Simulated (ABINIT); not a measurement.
# Quasiparticle gap of Ag3SI (Pm-3m) in ABINIT

How does a plane-wave GW calculation on Ag3SI (Pm-3m) run from the first input to the gap?

Main program and level: ABINIT 10.8.3; PBEsol and many-body steps on it, plane waves.

## (1) Starting point

It takes space group Pm-3m (No. 221, cubic). The conventional cell has a = 4.890 Å, b = 4.890 Å, c = 4.890 Å, α = 90.00°, β = 90.00°, γ = 90.00°. Ag has 2 S at 2.45 Å and 4 I at 3.46 Å and 8 Ag at 3.46 Å nearest. Nearest to S lie 6 Ag at 2.45 Å. Nearest to I lie 12 Ag at 3.46 Å. Farther neighbours and most contacts between anions are not listed.

The cell and positions come from the Crystallography Open Database and are kept as given unless a step says otherwise. Spin-orbit coupling is left out unless a step names it.

## (2) Ground state

This step: ABINIT 10.8.3; DFT, PBEsol, plane waves, norm-conserving pseudopotentials.

The ground-state density comes first.

File run.abi:

```
acell 3*1.0 Angstrom
rprim 
  4.890000000000 0.000000000000 0.000000000000
  0.000000000000 4.890000000000 0.000000000000
  0.000000000000 0.000000000000 4.890000000000
ntypat 3
znucl 47 16 53
natom 5
typat 1 1 1 2 3
xred 
  0.500000000000 0.500000000000 0.000000000000
  0.000000000000 0.500000000000 0.500000000000
  0.500000000000 0.000000000000 0.500000000000
  0.500000000000 0.500000000000 0.500000000000
  0.000000000000 0.000000000000 0.000000000000
pp_dirpath "pseudos"
pseudos "Ag.upf, S.upf, I.upf"
ecut 37
ngkpt 4 4 4
nshiftk 1
shiftk 0 0 0
kptopt 1
chksymbreak 0
nband 41
occopt 1
tolvrs 1e-10
nstep 60
prtwf 0
optforces 0
optstress 0
indata_prefix "in"
outdata_prefix "out"
tmpdata_prefix "tmp"
```

On the command line:

```console
> OMP_NUM_THREADS=1 mpirun -n 4 abinit run.abi > log
```

Numbers of over 12 decimals in the logs are rounded to 6 here.

What it wrote:

```text
.Version 10.8.3 of ABINIT. v10.8.2 released Aug 2026.

 Symmetries : space group Pm -3 m (#221); Bravais cP (primitive cubic)
================================================================================
 Values of the parameters that define the memory need of the present run
     intxc =       0    ionmov =       0      iscf =       7    lmnmax =       6
     lnmax =       6     mgfft =      54  mpssoang =       3    mqgrid =    3001
     natom =       5  nloc_mem =       1    nspden =       1   nspinor =       1
    nsppol =       1      nsym =      48    n1xccc =    2501    ntypat =       3
    occopt =       1   xclevel =       2
-    mband =          41        mffmem =           1         mkmem =           3
       mpw =        8496          nfft =      157464          nkpt =          10
================================================================================
  Rough estimation (10% accuracy) of disk space for files :
================================================================================

--------------------------------------------------------------------------------
------------- Echo of variables that govern the present computation ------------
--------------------------------------------------------------------------------
 -outvars: echo values of preprocessed input variables --------
            acell      1.8897261259E+00  1.8897261259E+00  1.8897261259E+00 Bohr

      chksymbreak           0
             ecut      3.70000000E+01 Hartree
-          fftalg         312

              ixc     -116133
              kpt      0.00000000E+00  0.00000000E+00  0.00000000E+00
                       2.50000000E-01  0.00000000E+00  0.00000000E+00
                       5.00000000E-01  0.00000000E+00  0.00000000E+00
                       2.50000000E-01  2.50000000E-01  0.00000000E+00
                       5.00000000E-01  2.50000000E-01  0.00000000E+00
                       5.00000000E-01  5.00000000E-01  0.00000000E+00
                       2.50000000E-01  2.50000000E-01  2.50000000E-01
                       5.00000000E-01  2.50000000E-01  2.50000000E-01
                       5.00000000E-01  5.00000000E-01  2.50000000E-01
                       5.00000000E-01  5.00000000E-01  5.00000000E-01
         kptrlatt        4    0    0      0    4    0      0    0    4
          kptrlen      3.69630430E+01
P           mkmem           3
            natom           5
            nband          41
            ngfft          54      54      54
             nkpt          10
            nstep          60
             nsym          48
           ntypat           3
              occ      2.000000  2.000000  2.000000  2.000000  2.000000  2.000000
                       2.000000  2.000000  2.000000  2.000000  2.000000  2.000000
                       2.000000  2.000000  2.000000  2.000000  2.000000  2.000000
                       2.000000  2.000000  2.000000  2.000000  2.000000  2.000000
                       2.000000  2.000000  2.000000  2.000000  2.000000  2.000000
                       2.000000  2.000000  2.000000  2.000000  2.000000  0.000000
                       0.000000  0.000000  0.000000  0.000000  0.000000
        optforces           0
        optstress           0
            prtwf           0
            rprim      4.8900000000E+00  0.0000000000E+00  0.0000000000E+00
                       0.0000000000E+00  4.8900000000E+00  0.0000000000E+00
[...]
spgroup         221

           tolvrs      1.00000000E-10

             xred      5.0000000000E-01  5.0000000000E-01  0.0000000000E+00
[...]
znucl       47.00000   16.00000   53.00000

================================================================================

 chkinp: Checking input parameters for consistency.

================================================================================
== DATASET  1 ==================================================================
-   mpi_nproc: 4, omp_nthreads: 1 (-1 if OMP is not activated)

--- !DatasetInfo
iteration_state: {dtset: 1, }
dimensions: {natom: 5, nkpt: 10, mband: 41, nsppol: 1, nspinor: 1, nspden: 1, mpw: 8496, }
cutoff_energies: {ecut:  37.0, pawecutdg:  -1.0, }
electrons: {nelect:   7.00000000E+01, charge:   0.00000000E+00, occopt:   1.00000000E+00, tsmear:   1.00000000E-02, }

 Real(R)+Recip(G) space primitive vectors, cartesian coordinates (Bohr,Bohr^-1):
 R(1)=  9.2407608  0.0000000  0.0000000  G(1)=  0.1082162  0.0000000  0.0000000
 R(2)=  0.0000000  9.2407608  0.0000000  G(2)=  0.0000000  0.1082162  0.0000000
 R(3)=  0.0000000  0.0000000  9.2407608  G(3)=  0.0000000  0.0000000  0.1082162
 Unit cell volume ucvol=  7.8908389E+02 bohr^3
 Angles (23,13,12)=  9.00000000E+01  9.00000000E+01  9.00000000E+01 degrees

 getcut: wavevector=  0.0000  0.0000  0.0000  ngfft=  54  54  54
         ecut(hartree)=     37.000   => boxcut(ratio)=   2.13413

--- Pseudopotential description ------------------------------------------------
- Ag Generated using ONCVPSP code by D. R. Hamann
- 47.00000  19.00000  180301                  znucl, zion, pspdat
12 -116133 2 -1 1538                          pspcod,pspxc,lmax,lloc,mmax
     nproj     2     2     2
  pspatm : epsatm=   27.64581140
         --- l  ekb(1:nproj) -->
[...]
pspatm: atomic psp has been read  and splines computed

- S Generated using ONCVPSP code by D. R. Hamann
- 16.00000   6.00000  180301                  znucl, zion, pspdat
12 -116133 2 -1 1146                          pspcod,pspxc,lmax,lloc,mmax
     nproj     2     2     2
  pspatm : epsatm=    8.71840686
         --- l  ekb(1:nproj) -->
[...]
pspatm: atomic psp has been read  and splines computed

- I Generated using ONCVPSP code by D. R. Hamann
- 53.00000   7.00000  180301                  znucl, zion, pspdat
12 -116133 2 -1 1182                          pspcod,pspxc,lmax,lloc,mmax
     nproj     2     2     2
  pspatm : epsatm=   18.14238455
         --- l  ekb(1:nproj) -->
[...]
pspatm: atomic psp has been read  and splines computed

   7.68587579E+03                                ecore*ucvol(ha*bohr**3)
--------------------------------------------------------------------------------

_setup2: Arith. and geom. avg. npw (full set) are    8474.891    8474.874

================================================================================

--- !BeginCycle
iteration_state: {dtset: 1, }
solver: {iscf: 7, nstep: 60, nline: 4, wfoptalg: 0, }
tolerances: {tolvrs: 1.00E-10, }

     iter   Etot(hartree)      deltaE(h)  residm     vres2
 ETOT  1  -485.99735117367    -4.860E+02 2.010E-01 4.463E+03
 ETOT  2  -487.09430671213    -1.097E+00 2.412E-02 7.678E+03
 ETOT  3  -488.51834215964    -1.424E+00 4.108E-02 8.675E+02
 ETOT  4  -488.60722142157    -8.888E-02 1.049E-02 3.060E+02
 ETOT  5  -488.65110088924    -4.388E-02 3.564E-03 4.672E+01
 ETOT  6  -488.65855142978    -7.451E-03 1.062E-02 3.589E-01
 ETOT  7  -488.65844255922     1.089E-04 2.380E-03 1.131E+00
 ETOT  8  -488.65860389402    -1.613E-04 2.763E-03 1.852E-01
 ETOT  9  -488.65863649998    -3.261E-05 2.415E-04 3.005E-05
 ETOT 10  -488.65863652634    -2.636E-08 4.915E-04 8.191E-06
 ETOT 11  -488.65863652758    -1.246E-09 1.361E-04 7.457E-08
 ETOT 12  -488.65863652756     2.115E-11 3.254E-04 1.350E-08
 ETOT 13  -488.65863652759    -2.808E-11 7.402E-05 1.332E-10
 ETOT 14  -488.65863652761    -2.365E-11 1.661E-04 4.018E-12

 At SCF step   14       vres2   =  4.02E-12 < tolvrs=  1.00E-10 =>converged.

--- !ResultsGS
iteration_state: {dtset: 1, }
comment   : Summary of ground state results
lattice_vectors:
- [  9.2407608,   0.0000000,   0.0000000, ]
- [  0.0000000,   9.2407608,   0.0000000, ]
- [  0.0000000,   0.0000000,   9.2407608, ]
lattice_lengths: [   9.24076,    9.24076,    9.24076, ]
lattice_angles: [ 90.000,  90.000,  90.000, ] # degrees, (23, 13, 12)
lattice_volume:   7.8908389E+02
convergence: {deltae: -2.365E-11, res2:  4.018E-12, residm:  1.661E-04, diffor:  0.000E+00, }
etotal    :  -4.88658637E+02
entropy   :   0.00000000E+00
fermie    :   2.11133888E-01
cartesian_stress_tensor: null
pressure_GPa: null
xred      :
- [  5.0000E-01,   5.0000E-01,   0.0000E+00, Ag]
- [  0.0000E+00,   5.0000E-01,   5.0000E-01, Ag]
- [  5.0000E-01,   0.0000E+00,   5.0000E-01, Ag]
- [  5.0000E-01,   5.0000E-01,   5.0000E-01,  S]
- [  0.0000E+00,   0.0000E+00,   0.0000E+00,  I]
cartesian_forces: null
force_length_stats: {min: null, max: null, mean: null, }

 Integrated electronic density in atomic spheres:
 ------------------------------------------------
 Atom  Sphere_radius  Integrated_density
[...]
================================================================================

 ----iterations are completed or convergence reached----

 Mean square residual over all n,k,spin=   41.281E-08; max=  16.610E-05
 reduced coordinates (array xred) for    5 atoms
       0.500000000000      0.500000000000      0.000000000000
       0.000000000000      0.500000000000      0.500000000000
       0.500000000000      0.000000000000      0.500000000000
       0.500000000000      0.500000000000      0.500000000000
       0.000000000000      0.000000000000      0.000000000000
 rms dE/dt=  0.0000E+00; max dE/dt=  0.0000E+00; dE/dt below (all hartree)
    1       0.000000000000      0.000000000000      0.000000000000
    2       0.000000000000      0.000000000000      0.000000000000
    3       0.000000000000      0.000000000000      0.000000000000
    4       0.000000000000      0.000000000000      0.000000000000
    5       0.000000000000      0.000000000000      0.000000000000

 cartesian coordinates (angstrom) at end:
    1      2.445000     2.445000     0.000000
    2      0.000000     2.445000     2.445000
    3      2.445000     0.000000     2.445000
    4      2.445000     2.445000     2.445000
    5      0.000000     0.000000     0.000000
 length scales=  1.889726125908  1.889726125908  1.889726125908 bohr
              =  1.000000000000  1.000000000000  1.000000000000 angstroms
 prteigrs : about to open file out_EIG
 Fermi (or HOMO) energy (hartree) =   0.21113   Average Vxc (hartree)=  -0.38940
 Eigenvalues (hartree) for nkpt=  10  k points:
 kpt#   1, nband= 41, wtk=  0.01563, kpt=  0.0000  0.0000  0.0000 (reduced coord)
  -3.13179   -3.13175   -3.13175   -1.79416   -1.79416   -1.79416   -1.79035   -1.79035
  -1.79035   -1.79031   -1.79031   -1.79031   -0.29893   -0.23557    0.05303    0.05303
   0.05303    0.06626    0.06626    0.06626    0.07174    0.07174    0.07486    0.07486
   0.09083    0.09083    0.09083    0.09996    0.10454    0.10454    0.10454    0.10640
   0.14904    0.14904    0.14904    0.23591    0.28307    0.28307    0.49030    0.49030
   0.49100
 prteigrs : prtvol=0 or 1, do not print more k-points.

--- !EnergyTerms
iteration_state     : {dtset: 1, }
comment             : Components of total free energy in Hartree
kinetic             :  1.66330719788677E+02
hartree             :  1.58253030549782E+02
xc                  : -7.61317251959460E+01
Ewald energy        : -2.79930285523685E+02
psp_core            :  9.74025176109418E+00
local_psp           : -4.64007822605617E+02
non_local_psp       : -2.91280530191856E+00
total_energy        : -4.88658636527613E+02
total_energy_eV     : -1.32970789009873E+04
band_energy         : -4.83412276522627E+01

== END DATASET(S) ==============================================================
================================================================================

 -outvars: echo values of variables after computation  --------
           etotal     -4.8865863653E+02
            nband          41
             nkpt          10
          spgroup         221
 [... the other variables as echoed above ...]

 Calculation completed.
```

Wall time 59 s (4 MPI ranks of Arm Neoverse V2, shared host); peak memory 0.43 GiB.

This step gave:

```
total energy               : -13297.0789 eV
gap                        : 0.6743 eV
k of the valence top       : 0.5, 0.5, 0
k of the conduction bottom : 0, 0, 0
least direct gap           : 0.9045 eV
```

The gap is indirect, with the least direct gap 0.23 eV higher.

(Continued in part 2 of 3.)

[Paths, hosts, dates, memory and timing lines, banners, echoed tables and standing remarks are left out of the program output.]

[Logs are printed without paths, hosts, clocks, repeated set-up lines and the standing remarks that a program may print on its own settings, such as how far it seeks lower states.]

[Runs of the session that timed out or met a known fault of the program may be left out.]

[Hosts, paths, dates, database ids (printed as entryN), source tags and the programs' standing remarks are cut or masked in the printed files.]

[G0W0 gaps are taken among the corrected bands and points alone; a level outside them can change the order at an edge.]

[Where the unnamed code stands beside ABINIT at settings called matched, ABINIT's density can come from a denser mesh and the files from another edition; pairs whose starting gaps differed by over 0.03 eV were left out, so agreement reads better than it is.]
